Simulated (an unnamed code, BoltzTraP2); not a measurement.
# Carriers in MgO (Periclase)

How do electrons and holes move in MgO (Periclase)? Find the band edges, their curvature and the transport coefficients against doping.

Program: the unnamed code. Level of theory: DFT PBEsol, scalar-relativistic, plane waves, PAW. Results are calculated unless marked as measured.

Experimental background.

For MgO, rocksalt (bulk crystal), “Electronic structure of alkaline earth and post-transition metal oxides” (2009, arxiv:0908.1581) quotes earlier work: band gap (literature experimental gap) 7.83 eV [Literature value based on experiment; other listed experimental values range from 7.7 to …].

The database entry behind the starting cell differs from later determinations by our own check (about 0.1 % long), so it need not match the best structure at ambient conditions.

**1. The starting structure**

It takes space group Fm-3m (No. 225, cubic). The conventional cell has a = 4.217 Å, b = 4.217 Å, c = 4.217 Å, α = 90.00°, β = 90.00°, γ = 90.00°. Mg has 6 O at 2.11 Å nearest. O has 6 Mg at 2.11 Å nearest. Farther neighbours and most contacts between anions are not listed.

**2. A first look on a coarse mesh**

A cheap first run: it tells metal from semiconductor and sets the mesh and the occupations of what follows.

input.yaml

```yaml
crystal:
  lattice:
    - [0.0, 2.1085, 2.1085]
    - [2.1085, 0.0, 2.1085]
    - [2.1085, 2.1085, 0.0]
  atoms:
    - { symbol: Mg, position: [0.0, 0.0, 0.0] }
    - { symbol: O, position: [0.5, 0.5, 0.5] }
kpoints:
  mp_grid: { grid: [8, 8, 8] }
hamiltonian:
  xc: pbesol
scf:
  occupations: { method: gaussian, width: 0.05 }
output:
  forces: true
  stress: true
  eigenvalues: true
```

Run with:

```bash
$ dft run input.yaml --threads 4 --pin off --max-ram 9216MiB --backend cpu --events-out ev --progress --plain --runs-dir out
```

Numbers of over 12 decimals in the logs are rounded to 6 here.

What it wrote:

```text
Engine: dft, aarch64-unknown-linux-gnu
Pseudopotentials: kind: paw
Pseudopotential: Mg, paw, valence charge 10, recommended cutoff 420 eV (normal), Mg.paw
Pseudopotential: O, paw, valence charge 6, recommended cutoff 420 eV (normal), O.paw
Functional definition: PBEsol
  exchange = pbesol_x
  correlation = pbesol_c
Crystal: 2 atoms, lattice volume = 18.748 Å³
Basis set: ecut = 420 eV, 339 PW (Γ), exchange–correlation on 40×40×40 points (8 copies of the dense FFT grid, shifted against one another)
Bands: 12, of which v1, the nominal top of the filled ones, is band 8 counted from 1 (7 counted from 0)
Symmetry: 48 space group operations
Space group: Fm-3m (ITA 225), of the structure as read, at distance tolerance 2.7e-5 Å
k-points: 29 of 512
Non-local potential: Mg, projectors of the file, l = 0: 3, l = 1: 2, l = 2: 1
Non-local potential: O, projectors of the file, l = 0: 2, l = 1: 2, l = 2: 1
PAW form: soft (Blöchl's): semilocal exchange-correlation on the pseudo side does not see the compensation charge
PAW frozen core: Mg, regenerated for the run's functional, and the local potential with it (the file was generated under x = pbe(κ = 0.804, μ = 0.219515), c = pbe(β = 0.066725))
PAW frozen core: O, regenerated for the run's functional, and the local potential with it (the file was generated under x = pbe(κ = 0.804, μ = 0.219515), c = pbe(β = 0.066725))
PAW one-centre angular grid: Mg, 110 points (default); XC on 64 Gauss nodes
PAW one-centre angular grid: O, 110 points (default); XC on 64 Gauss nodes
Initial density: superposition of atomic densities (neutral atoms: chi_scale 0, normalization atom), corrected by the library's trained network
Initial wavefunctions: pseudopotential atomic-orbital guess
Functional: x = pbesol(κ = 0.804, μ = 0.123457), c = pbesol(β = 0.046)
SCF iter   1: F=—  HF=-2475.880520 eV  |F-HF|=—  |Δ(HF+E_count)|=         —  Δρ=1.45e-2  dr2=3.13e-2  ethr=1.77e-3  ⟨swp⟩=5.6  Hψ=1975  notcnv=0
preconditioner: auto → none  [insulator: Δε(μ)=4.475 eV  Ē_g=18.253 eV  σ=0.050 eV  W_gap=1.00  n_scr=8 (ndim 8)  ℏωp=24.3 eV  f_vac=0.000  D(μ)=0.00/eV (n_scr^D=0)  ε∞_Penn≈2.8]
SCF iter   2: F=—  HF=-2475.872081 eV  |F-HF|=—  |Δ(HF+E_count)|=   8.44e-3  Δρ=4.08e-3  dr2=3.06e-3  ethr=1.96e-4  ⟨swp⟩=2.0  Hψ=685  notcnv=0
SCF iter   3: F=—  HF=-2475.871312 eV  |F-HF|=—  |Δ(HF+E_count)|=   7.69e-4  Δρ=6.55e-4  dr2=4.41e-5  ethr=1.91e-5  ⟨swp⟩=2.0  Hψ=462  notcnv=0
SCF iter   4: F=—  HF=-2475.871287 eV  |F-HF|=—  |Δ(HF+E_count)|=   2.50e-5  Δρ=1.12e-4  dr2=8.76e-7  ethr=2.76e-7  ⟨swp⟩=2.6  Hψ=545  notcnv=0
iter 5 did not close the SCF: its close was put off for the readings that it lacked (scf_convergence_deferred on its scf_iter line)
SCF iter   5: F=-2475.871286 eV  HF=-2475.871286 eV  |F-HF|=1.10e-7  |Δ(HF+E_count)|=   8.20e-7  Δρ=3.64e-5  dr2=9.46e-8  ethr=5.48e-9  ⟨swp⟩=2.0  Hψ=491  notcnv=0
SCF iter   6: F=-2475.871286 eV  HF=-2475.871286 eV  |F-HF|=1.50e-10  |Δ(HF+E_count)|=   5.22e-8  Δρ=3.59e-6  dr2=1.18e-9  ethr=5.92e-10  ⟨swp⟩=2.4  Hψ=1321  notcnv=0
SCF 1 converged in 6 iterations: F = -2475.871286 eV  dr2 = 1.18e-9
  greatest PAW one-centre occupation: 1.000 electrons in one spin orbital (limit 2), on the Mg atom at site 0 (counted from 0), in its partial waves of l = 0
SCF converged after 6 iterations
Free energy (F): -2475.871286 eV
Harris-Foulkes:  -2475.871286 eV  (|F-HF|=1.50e-10)
Internal energy: -2475.871286 eV  (E = F + TS)
E sigma→0 (E₀):  -2475.871286 eV
Fermi energy:    10.270461 eV
--- Per-component energies (eV) ---
  E_band       = -292.845567
  E_kinetic    = 254.883361
  E_local      = -1603.190470  (includes V_loc(G=0)·N_el)
  E_nonlocal   = 143.740726
  E_hartree    = 553.429168
  E_xc         = -103.880280
  E_vxc        = -133.849954  (∫ρ·V_xc dr)
  E_paw        = -433.093580  (= ΣΔE_a)
  E_vpaw       = -61.289565  (= ΣTr[D̂ρ^β])
  E_aug_tail   = 0.002515  (compensation charges beyond the density's cutoff)
  E_ewald      = -1287.856876
  E_core_change = 0.094150  (= ΣΔE_core)
  E_smearing   = -0.000000  (= −TS)
  E_closure    = 0.000000  (closes the sum)
  Σ components = -2475.871286   (vs F -2475.871286, Δ=0.00e0)
--- Forces (eV/Å), atoms counted from 1 ---
  atom   1  Mg    -0.00000000    -0.00000000    -0.00000000
  atom   2  O      0.00000000    -0.00000000     0.00000000
  max |Σ_I F_I| component: 2.06e-29 eV/Å
--- Stress (GPa, compression-positive) ---
       -0.326378       0.000000       0.000000
       -0.000000      -0.326378      -0.000000
        0.000000       0.000000      -0.326378
  P = ⅓ Tr σ = -0.3264 GPa (-3.264 kbar)
--- Band table (eV; the first three rows and the last of 29) ---
  k-point 0: bands = [... 4 lower, -9.2064, 7.9701, 7.9701, 7.9701, 12.5703, 23.6251, 23.6251, 23.6251]
  k-point 1: bands = [... 4 lower, -9.0358, 7.0020, 7.8664, 7.8664, 13.4911, 21.9147, 23.9798, 23.9798]
  k-point 2: bands = [... 4 lower, -8.5929, 5.2857, 7.6287, 7.6287, 14.9280, 20.3712, 24.4681, 24.4681]
  k-point 28: bands = [... 4 lower, -7.5783, 4.9992, 4.9992, 6.1860, 19.4541, 19.4541, 20.0034, 23.3253]
```

It took 0.75 s on 4 threads of Arm Neoverse V2, shared host; peak memory 0.24 GiB; 1.1 s of CPU time.

This step gave:

* free energy: -2475.8713 eV
* pressure: -0.3264 GPa
* energy per atom: -1237.9356 eV
* volume per atom: 9.374 Å³
* VBM k: 0, 0, 0
* CBM k: 0, 0, 0
* gap on the ground-state mesh: 4.600 eV
* direct gap on the ground-state mesh: 4.600 eV

The cell starts near rest (-0.3 GPa), and the mesh shows a gap of 4.60 eV.

**3. The cell as tabulated**

The cell keeps its given size, so that the results do not carry the functional's error in volume. Symmetry or small forces leave the ions in place.

input.yaml, the sections that differ from step 2:

```yaml
kpoints:
  mp_grid: { grid: [10, 10, 10] }
scf:
  occupations: { method: gaussian, width: 0.02 }
output:
  forces: true
  stress: true
  eigenvalues: true
  populations: true
# crystal, hamiltonian: as in step 2
```

What it wrote:

```text
[...]
Crystal: 2 atoms, lattice volume = 18.748 Å³
Basis set: ecut = 420 eV, 339 PW (Γ), exchange–correlation on 40×40×40 points (8 copies of the dense FFT grid, shifted against one another)
Bands: 12, of which v1, the nominal top of the filled ones, is band 8 counted from 1 (7 counted from 0)
Symmetry: 48 space group operations
[...]
k-points: 47 of 1000
[...]
SCF iter   1: F=—  HF=-2475.880354 eV  |F-HF|=—  |Δ(HF+E_count)|=         —  Δρ=1.45e-2  dr2=3.12e-2  ethr=1.77e-3  ⟨swp⟩=6.0  Hψ=3318  notcnv=0
[...]
SCF iter   6: F=-2475.871378 eV  HF=-2475.871378 eV  |F-HF|=3.63e-10  |Δ(HF+E_count)|=   6.99e-8  Δρ=3.94e-6  dr2=1.47e-9  ethr=6.25e-10  ⟨swp⟩=5.0  Hψ=2520  notcnv=0
SCF 1 converged in 6 iterations: F = -2475.871378 eV  dr2 = 1.47e-9
[...]
SCF converged after 6 iterations
Free energy (F): -2475.871378 eV
[...]
Internal energy: -2475.871378 eV  (E = F + TS)
E sigma→0 (E₀):  -2475.871378 eV
Fermi energy:    10.270186 eV
[...]
--- Stress (GPa, compression-positive) ---
       -0.321132      -0.000000       0.000000
       -0.000000      -0.321132       0.000000
        0.000000      -0.000000      -0.321132
  P = ⅓ Tr σ = -0.3211 GPa (-3.211 kbar)
--- Band table (eV; the first three rows and the last of 47) ---
  k-point 0: bands = [... 4 lower, -9.2065, 7.9700, 7.9700, 7.9700, 12.5702, 23.6251, 23.6251, 23.6251]
  k-point 1: bands = [... 4 lower, -9.0960, 7.3079, 7.9021, 7.9021, 13.2047, 22.3480, 23.8624, 23.8624]
  k-point 2: bands = [... 4 lower, -8.7924, 5.9759, 7.7307, 7.7307, 14.3986, 20.8298, 24.3404, 24.3404]
  k-point 46: bands = [... 4 lower, -7.5847, 4.6154, 5.4262, 6.2255, 18.8116, 19.6784, 19.9935, 23.7337]
--- Löwdin populations: 2 sites ---
  site symbol       q [e]
     0     Mg      8.4738
     1      O      7.3745
  spilling = 0.009484 (of n_electrons = 16.000000)
```

Run time: 0.38 s. Hardware: 4 threads; peak memory 0.26 GiB.

Numbers from this step:

```yaml
free_energy: -2475.8714 eV
pressure: -0.3211 GPa
energy_per_atom: -1237.9357 eV
```

At this level the gap is 4.60 eV on the k-mesh of the self-consistent run, which can miss the band edges.

**4. Bands over the whole zone**

Transport needs the bands over the whole zone. They are solved at fixed density on 24×24×24 points, with empty bands.

input.yaml, the sections that differ from step 3:

```yaml
kpoints:
  mp_grid: { grid: [10, 10, 10] }
  band_path:
    path:
      - [[0.0, 0.0, 0.0], [0.5, 0.0, 0.5], [0.625, 0.25, 0.625]]
      - [[0.375, 0.375, 0.75], [0.0, 0.0, 0.0], [0.5, 0.5, 0.5], [0.5, 0.25, 0.75], [0.5, 0.0, 0.5]]
    npoints: 8
scf:
  occupations: { method: gaussian, width: 0.01 }
  n_extra_bands: 8
output:
  eigenvalues: true
  boltztrap: { nscf_kmesh: [24, 24, 24] }
checkpoint:
  read: start.run
  write: ck
  compress: false
  write_wavefunctions: false
  write_every: 100000
# crystal, hamiltonian: as in step 3
```

What it wrote:

```text
Warning: checkpoint.read: basis.xc_grid differs: saved 2, current 1 (points along each axis for each point of the dense box; where the key is left out runs that use forces, runs that use the stress, dielectric runs by a finite field, finite-displacement phonons, runs of phonons.displacement_patterns under a GGA or a meta-GGA, phonons by method: dfpt, dielectric runs by the response, runs on support functions, runs on [...]
[...]
Crystal: 2 atoms, lattice volume = 18.748 Å³
Basis set: ecut = 420 eV, 339 PW (Γ)
Bands: 16, of which v1, the nominal top of the filled ones, is band 8 counted from 1 (7 counted from 0)
Symmetry: 48 space group operations
[...]
k-points: 47 of 1000
[...]
iter 1 solved again at ethr=8.83e-8 eV; its pass at ethr=3.10e-3 eV (dr2=1.41e-5 eV) is discarded
SCF iter   1: F=—  HF=-2475.871403 eV  |F-HF|=—  |Δ(HF+E_count)|=         —  Δρ=4.53e-6  dr2=2.21e-9  ethr=8.83e-8  ⟨swp⟩=3.0  Hψ=6016  notcnv=0
eigensolver tolerance schedule: the retry pair's looser diagonalisation over-reported the residual by 6390.23 of it (diagonalisation noise at 0.22 of the residual, at the tolerance the schedule requests for it); recorded, not acted on — ethr = c·dr2/N_el stays at c = 1.0e-1
[...]
SCF iter   6: F=-2475.871403 eV  HF=-2475.871403 eV  |F-HF|=9.09e-13  |Δ(HF+E_count)|=  4.55e-13  Δρ=1.08e-9  dr2=1.00e-16  ethr=1.00e-12  ⟨swp⟩=1.0  Hψ=1692  notcnv=0
SCF 1 converged in 6 iterations: F = -2475.871403 eV  dr2 = 1.00e-16
[...]
NSCF: frozen V_eff on 50 k-points
[...]
SCF converged after 6 iterations
Free energy (F): -2475.871403 eV
[...]
Internal energy: -2475.871403 eV  (E = F + TS)
E sigma→0 (E₀):  -2475.871403 eV
Fermi energy:    10.270201 eV
[...]
--- Band table (eV; the first three rows and the last of 47) ---
  k-point 0: bands = [... 4 lower, -9.2065, 7.9701, 7.9701, 7.9701, 12.5703, 23.6252, 23.6252, 23.6252, ... 4 higher]
  k-point 1: bands = [... 4 lower, -9.0959, 7.3079, 7.9021, 7.9021, 13.2048, 22.3481, 23.8625, 23.8625, ... 4 higher]
  k-point 2: bands = [... 4 lower, -8.7923, 5.9759, 7.7307, 7.7307, 14.3987, 20.8299, 24.3405, 24.3405, ... 4 higher]
  k-point 46: bands = [... 4 lower, -7.5846, 4.6155, 5.4262, 6.2255, 18.8116, 19.6784, 19.9936, 23.7338, ... 4 higher]
```

Elapsed: 1.3 s, on 4 threads; peak memory 0.28 GiB.

The electronic bands at the labelled points (eV, zero at the Fermi level of the run; v1 is the highest filled band, c1 the lowest empty one):

| point | v3 | v2 | v1 | c1 |
| --- | --- | --- | --- | --- |
| Γ | -2.30 | -2.30 | -2.30 | 2.30 |
| halfway | -4.96 | -3.04 | -3.04 | 5.65 |
| X | -6.40 | -3.65 | -3.65 | 6.65 |
| halfway | -6.25 | -4.11 | -3.60 | 7.04 |
| U | -5.81 | -5.03 | -3.45 | 7.63 |
| jump to K | -5.81 | -5.03 | -3.45 | 7.63 |
| halfway | -5.26 | -3.49 | -2.69 | 5.74 |
| Γ | -2.30 | -2.30 | -2.30 | 2.30 |
| halfway | -4.99 | -2.64 | -2.64 | 4.66 |
| L | -6.96 | -2.95 | -2.95 | 5.43 |
| halfway | -6.33 | -4.25 | -3.29 | 7.21 |
| W | -5.27 | -5.27 | -4.08 | 9.18 |
| halfway | -6.10 | -4.21 | -3.87 | 7.54 |
| X | -6.40 | -3.65 | -3.65 | 6.65 |

The electronic bands as a text plot (rows in eV, shown from -7.0 to 8.3 only):

```
    8.0 |                  +                           +
    7.3 |         +    ++++ ++                        +      ++
    6.7 |       ++ ++++       ++                     +         ++
    6.1 |                                           +
    5.4 |     ++                +              +++++
    4.8 |    +                   ++         +++
    4.2 |                                  +
    3.5 |  ++                      ++    ++
    2.9 | +                          +
    2.3 |+                            +++
    1.6 |
    1.0 |
    0.4 |
   -0.3 |
   -0.9 |
   -1.6 |
   -2.2 |**                        ********
   -2.8 | ******            **********  *  ***********
   -3.5 |  **   ************    *  **    **         * ***      **
   -4.1 |    *        ***     **           *         **  *******
   -4.7 |     **         ** **   **         *          **  **
   -5.4 |       **         *    *                        ***
   -6.0 |         ***  **** ****             **        **   ***
   -6.6 |            **                        ********        **
         Γ           X  U|K            Γ         L        W     X
```

The path shows a direct gap of 4.60 eV (valence top at Γ, conduction bottom at Γ).

**5. Effective masses**

The curvature is taken from levels at small steps around each extremum, in 13 directions and at two step lengths.

input.yaml, the sections that differ from step 4:

```yaml
kpoints:
  mp_grid: { grid: [10, 10, 10] }
output:
  eigenvalues: true
  eigenstates:
    kpoints:
      - [0.0, 0.0, 0.0]
      - [0.0, 0.002684626, 0.002684626]
      - [0.002684626, 0.0, 0.002684626]
      - [0.002684626, 0.002684626, 0.0]
      - [0.001898317, 0.001898317, 0.003796634]
      - [-0.001898317, 0.001898317, 0.0]
      - [0.001898317, 0.003796634, 0.001898317]
      - [-0.001898317, 0.0, 0.001898317]
      [... 98 more points cut here ...]
# crystal, hamiltonian, scf, checkpoint: as in step 4
```

What it wrote:

```text
[...]
Crystal: 2 atoms, lattice volume = 18.748 Å³
Basis set: ecut = 420 eV, 339 PW (Γ)
Bands: 16, of which v1, the nominal top of the filled ones, is band 8 counted from 1 (7 counted from 0)
Symmetry: 48 space group operations
[...]
k-points: 47 of 1000
[...]
SCF iter   6: F=-2475.871403 eV  HF=-2475.871403 eV  |F-HF|=9.09e-13  |Δ(HF+E_count)|=  4.55e-13  Δρ=1.08e-9  dr2=1.00e-16  ethr=1.00e-12  ⟨swp⟩=1.0  Hψ=1692  notcnv=0
SCF 1 converged in 6 iterations: F = -2475.871403 eV  dr2 = 1.00e-16
[...]
SCF converged after 6 iterations
Free energy (F): -2475.871403 eV
[...]
Internal energy: -2475.871403 eV  (E = F + TS)
E sigma→0 (E₀):  -2475.871403 eV
Fermi energy:    10.270201 eV
[...]
--- Band table (eV; the first three rows and the last of 47) ---
  k-point 0: bands = [... 4 lower, -9.2065, 7.9701, 7.9701, 7.9701, 12.5703, 23.6252, 23.6252, 23.6252, ... 4 higher]
  k-point 1: bands = [... 4 lower, -9.0959, 7.3079, 7.9021, 7.9021, 13.2048, 22.3481, 23.8625, 23.8625, ... 4 higher]
  k-point 2: bands = [... 4 lower, -8.7923, 5.9759, 7.7307, 7.7307, 14.3987, 20.8299, 24.3405, 24.3405, ... 4 higher]
  k-point 46: bands = [... 4 lower, -7.5846, 4.6155, 5.4262, 6.2255, 18.8116, 19.6784, 19.9936, 23.7338, ... 4 higher]
```

Run time: 0.62 s. Hardware: 4 threads; peak memory 0.24 GiB.

This step gave:

| Item | Value |
| --- | --- |
| gap | 4.600 eV |
| least direct gap at the extrema | 4.600 eV |

Principal masses from central differences at 0.008 and 0.03 1/Å; none where several bands meet, where no mass tensor could be fitted or where the gap at the point is too small for a parabola. Band extrema:

| band | point | k1 | k2 | k3 | valleys in the zone | degeneracy | E - E_VBM (eV) | direct gap there (eV) | m1 (m_e) | m2 (m_e) | m3 (m_e) | DOS mass of one valley (m_e) | conductivity mass (m_e) | non-parabolicity (1/eV) |
| --- | --- | --- | --- | --- | --- | --- | --- | --- | --- | --- | --- | --- | --- | --- |
| conduction | Γ | 0 | 0 | 0 | 1 | 1 | 4.6 | 4.6 | 0.34 | 0.34 | 0.34 | 0.34 | 0.34 | - |
| valence | Γ | 0 | 0 | 0 | 1 | 3 | 0 | 4.6 | - | - | - | - | - | - |

Cartesian directions of the cell. Directional masses, by row:

| band | point | branch from the edge | offset from the edge (eV) | m along 100 (m_e) | m along 010 (m_e) | m along 001 (m_e) | m along 110 (m_e) | m along 101 (m_e) | m along 011 (m_e) | m along 111 (m_e) |
| --- | --- | --- | --- | --- | --- | --- | --- | --- | --- | --- |
| conduction | Γ | 1 | 0 | 0.34 | 0.34 | 0.34 | 0.34 | 0.34 | 0.34 | 0.34 |
| valence | Γ | 1 | 0 | 2.09 | 2.09 | 2.09 | 5.68 | 5.68 | 5.68 | 3.61 |
| valence | Γ | 2 | 0 | 2.09 | 2.09 | 2.09 | 2.09 | 2.09 | 2.09 | 3.61 |
| valence | Γ | 3 | 0 | 0.381 | 0.381 | 0.381 | 0.341 | 0.341 | 0.341 | 0.33 |

The band alignment (eV, zero at the valence-band maximum):

|  | energy (eV) |
| --- | --- |
| conduction Γ | 4.60 |
| valence Γ | 0.00 |
| valence Γ | 0.00 |
| valence Γ | 0.00 |

The refined gap is 4.600 eV, within a few meV of the value on the ground-state mesh. The valence top is threefold here, which spin–orbit coupling would split.

(Part 1 of 2 ends here.)

[Launcher and loader lines and one remark on files are left out of these logs.]

[Logs are printed without paths, hosts, clocks, repeated set-up lines and the standing remarks that a program may print on its own settings, such as how far it seeks lower states.]

[Hosts, paths, dates, database ids (printed as entryN), source tags and the programs' standing remarks are cut or masked in the printed files.]
